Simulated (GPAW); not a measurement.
The Se K edge of atom 1 in Li2Se (Fm-3m), with 8 Li at 2.60 Å (cubic, site symmetry m-3m), was computed in 2 ways: full core hole (charged cell) and no core hole. Program and functional: GPAW, LDA, Gaussian full width 2.33 eV up to 4 eV, rising linearly to 3.5 eV at 25 eV; cells of 3 and 18 atoms (the run without a hole in the smaller).

Each run is counted from its own lowest empty level or Fermi level and scaled to a mean of 1 over its first 20 eV.

```
E (eV)  run 1  run 2
  -2.0   0.00   0.00
  -1.0   0.01   0.01
   0.0   0.08   0.10
   1.0   0.26   0.46
   2.0   0.50   0.92
   3.0   0.90   1.32
   4.0   1.50   1.76
   5.0   1.53   1.85
   6.0   1.20   1.62
   7.0   1.52   1.37
   8.0   1.79   1.03
   9.0   1.35   0.75
  10.0   0.91   0.82
  11.0   0.84   1.03
  12.0   0.94   1.04
  13.0   1.09   0.92
  14.0   1.17   0.84
  15.0   1.04   0.75
  16.0   0.82   0.69
  17.0   0.76   0.73
  18.0   0.73   0.79
  19.0   0.65   0.79
  20.0   0.64   0.78
  21.0   0.76   0.82
  22.0   0.93   0.84
  23.0   1.01   0.79
  24.0   0.91   0.71
  25.0   0.69   0.68
  26.0   0.51   0.72
  27.0   0.43   0.80
  28.0   0.47   0.85
  29.0   0.68   0.91
  30.0   1.02   1.00
  31.0   1.31   1.13
```

Which run is which?

Run 1: no core hole (area from −2 to 6 eV 5.4, main maxima 4.6 eV (1.62), 7.8 eV (1.80), 14.0 eV (1.17) and 23.0 eV (1.01)). Run 2: full core hole (charged cell) (area from −2 to 6 eV 7.2, main maxima 4.6 eV (1.87), 11.6 eV (1.06) and 21.8 eV (0.84)). With each curve scaled to its own mean, the area from −2 to 6 eV with the hole is 7.2 against 5.4, and the centre of weight from −1 to 20 eV moves by -0.6 eV: the hole pulls the absorber's empty states down.

Wall times of the underlying runs (GPAW, LDA, Li2Se, cutoff 500 eV), all on 4 MPI ranks of Arm Neoverse V2, shared host:

| run | atoms | k-mesh | spectrum's k-mesh | empty bands | core hole | wall time |
| --- | --- | --- | --- | --- | --- | --- |
| SCF | 3 | 7×7×7 | – | – | – | 4.2 s |
| core-level spectrum | 3 | 7×7×7 | 4×4×4 | 36 | – | 15 s |
| core-level spectrum | 18 | 2×2×2 | 2×2×2 | 196 | FCH | 1.7 min |

[Banner, clock and machine lines of the logs are left out without a mark of their own.]

[Logs are printed without paths, hosts, clocks, repeated set-up lines and the standing remarks that a program may print on its own settings, such as how far it seeks lower states.]

[Hosts, paths, dates, database ids (printed as entryN), source tags and the programs' standing remarks are cut or masked in the printed files.]

[Lists of maxima count a maximum above −3 eV only where it reaches 4 % of the highest in the window and stands out from its surroundings by 2 % of it (1.5 % where it reaches 55 %); shoulders and weaker maxima are passed over, and of the rest the first, up to two pre-edge ones and the few strongest are named.]
